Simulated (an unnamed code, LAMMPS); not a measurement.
# A vacancy of B at several sites of glassy 79B2O3-21CaO (mol %) (83 atoms): runs compared

Aim: make a vacancy of B at several sites of glassy 79B2O3-21CaO (mol %) (83 atoms), relax each, and compare their energies.

Computed with the unnamed code: Kohn-Sham DFT, PBE, PAW (set soft_2), plane waves.

## Step 1: The cell as built

The cell holds 83 atoms: 30 B, 4 Ca and 49 O. Cell: a = 9.650 Å, b = 9.650 Å, c = 9.650 Å, α = 90.0°, β = 90.0°, γ = 90.0°. 83 atoms (30 B, 4 Ca, 49 O) placed at random at 2.11 g/cm³, melted at 3000 K for 20 ps at fixed volume with the Buckingham and Coulomb pair potential of Guillot and Sator (Geochim. Cosmochim. Acta 71, 1249 (2007)) with the boron terms of Wang et al. (J. Non-Cryst. Solids 498, 294 (2018)). Quenched from 3000 K to 300 K at 100 K/ps and fixed volume, held 10 ps at zero pressure.

Limits known from the start: The quench rate of 100 K/ps is many orders above laboratory rates, so the cell is likely richer in defects and strain than a real sample. The network of bonds at the start is that of the classical potential that made the cell, and needn't be the one that DFT or experiment would give. Only the Γ point is sampled, in a cell whose shortest periodic width is 10 Å.

## Step 2: The reference run

The reference is a single point at the end of the relaxation.

Every defect cell starts from the geometry of this run and is relaxed in the fixed cell.

Its input, with most atom lines left out:

```yaml
crystal:
  lattice:
    - [9.64988, 0.0, 0.0]
    - [0.0, 9.64988, 0.0]
    - [0.0, 0.0, 9.64988]
  atoms:
    - { symbol: B, position: [0.35517, 0.33131, 0.32627] }
    - { symbol: B, position: [0.15947, 0.22632, 0.87301] }
    - { symbol: B, position: [0.51792, 0.47972, 0.67739] }
    - { symbol: B, position: [0.06616, 0.07606, 0.49661] }
    - { symbol: B, position: [0.48425, 0.67958, 0.50007] }
    - { symbol: B, position: [0.72978, 0.36299, 0.03445] }
    - { symbol: B, position: [0.79859, 0.11935, 0.10439] }
    [... atom lines 8 to 83 left out ...]
kpoints:
  mp_grid: { grid: [1, 1, 1] }
hamiltonian:
  xc: pbe
scf:
  occupations: { method: fixed }
output:
  forces: true
  stress: true
  populations: true
  dos:
    method: { smearing: { sigma: 0.1 } }
    de: 0.1
    projected: { site_lists: { B: [B], Ca: [Ca], O: [O] } }
  eigenvalues: true
  write_density: true
  write_potential: true
  volumetric_format: npy
```

| Item | Value |
| --- | --- |
| free energy per atom | -479.8452 eV/atom |
| r.m.s. force component | 0.00735 eV/Å |
| pressure | 0.8772 GPa |

Filled and empty levels are parted by 4.74 eV (at Γ alone); a semilocal functional tends to put such gaps too low. In a disordered cell it changes from sample to sample, and tail or defect levels can set it.

## Step 3: The runs

Each row is one run, on 4 threads of Intel Xeon Platinum 8488C (Sapphire Rapids), shared host. The free energy is the program's total, comparable only between runs with the same functional, potentials and atoms.

```tsv
run	atoms	outcome	ionic steps, all passes	free energy (eV)	time	host memory (GiB)
Single point at the start	83	converged	-	-39817.886	3.5 s	1.1
Relaxation	83	converged	18	-39827.148	51 s	1.1
Single point at the relaxed geometry	83	converged	-	-39827.148	7 s	1.2
Vacancy of B, site B22	82	converged	15	-39661.667	2.3 min	1.8
Vacancy of B, site B11	82	converged	37	-39662.743	6.8 min	1.8
Vacancy of B, site B4	82	converged	35	-39663.888	6.7 min	1.8
Vacancy of B, site B26	82	converged	10	-39661.247	2 min	1.8
Vacancy of B, site B10	82	converged	28	-39661.638	4.7 min	1.8
Vacancy of B, site B13	82	converged	23	-39664.123	4.6 min	1.8
```

The surroundings of site B13, the cheapest one, after relaxation: 10 atoms, nearest first, with positions taken from that point. Atoms keep their numbers of the cell before the removal, where the removed atom was number 13.

```tsv
atom	x	y	z	distance (Å)	bonds	moment (μB)
O61	0.60	0.16	-0.50	0.80	3	0.19
O48	-0.95	-1.25	0.81	1.77	2	0.23
O80	0.34	1.46	-0.98	1.79	3	0.15
Ca32	-1.49	0.88	0.63	1.84	7	0.00
B8	1.17	-0.87	-1.48	2.08	4	0.00
B26	-0.45	-1.95	1.85	2.72	3	0.00
O41	1.80	-1.95	-0.71	2.75	3	0.00
O37	0.19	-1.39	-2.41	2.79	3	0.00
O68	-0.21	1.91	2.13	2.87	3	0.00
B11	-0.61	1.79	-2.22	2.91	4	0.00
```

The column of bonds counts only the pairs O-O within 1.49 Å, O-B within 1.83 Å, O-Ca within 3.08 Å; other neighbours, such as metal atoms beside each other in a compound, aren't counted, and periodic images can show an atom twice.

## Step 4: The sites compared

All these cells hold the same atoms, so their energies can be compared with no chemical potential.

```tsv
site	neighbours	mean distance (Å)	atoms within 6 Å	energy over the best site (eV)	before relaxation (eV)	gain on relaxing (eV)	moment (μB)
B13	O3	1.37	88	0.00	0.33	3.16	1.0
B4	O3	1.38	75	0.24	0.00	2.60	3.0
B11	O4	1.48	80	1.38	1.34	2.80	1.0
B22	O3	1.37	82	2.46	0.29	0.66	3.0
B10	O3	1.38	78	2.49	0.69	1.04	3.0
B26	O3	1.37	84	2.88	0.69	0.65	3.0
```

Neighbours are those of the relaxed host within 1.83 Å (O-B); other pairs aren't counted.

## Step 5: What came out

The cheapest site is B13 (3 neighbours, O3); the dearest, B26 (3 neighbours, O3), costs 2.9 eV more. By coordination the energies over the best site are 0.00 to 2.88 eV with 3 neighbours and 1.38 eV with 4 neighbours. The chemistry differs between sites, which can decide the order more than coordination does: at B13 an O–O bond under 1.6 Å formed and O moved to within 0.8 Å of the empty place; at B11 an O–O bond under 1.6 Å formed; at B22 O moved to within 1.0 Å of the empty place; at B10 O moved to within 0.9 Å of the empty place. Relaxation changes the order: the best site before relaxing was B4.

**Limits.** Defects are neutral and interact with their images. The reference ran with fixed occupations, but 6 of the 6 defect cells with fermi-dirac smearing of 0.025 eV, spin polarised. In a disordered cell the relaxation can also rearrange atoms far from the site. In the spin-polarised runs the search for a state of lower energy was switched off. Only 6 of the 30 B sites were tried; unless symmetry makes the others alike to these, a cheaper one may exist. A local or semilocal functional tends to spread out the unpaired spin of such defects. Sites that ended on different moments differ in electronic state too.

The DFT runs together took 28 min of wall time.

[Logs are printed without paths, hosts, clocks, repeated set-up lines and the standing remarks that a program may print on its own settings, such as how far it seeks lower states.]

[Hosts, paths, dates, database ids (printed as entryN), source tags and the programs' standing remarks are cut or masked in the printed files.]
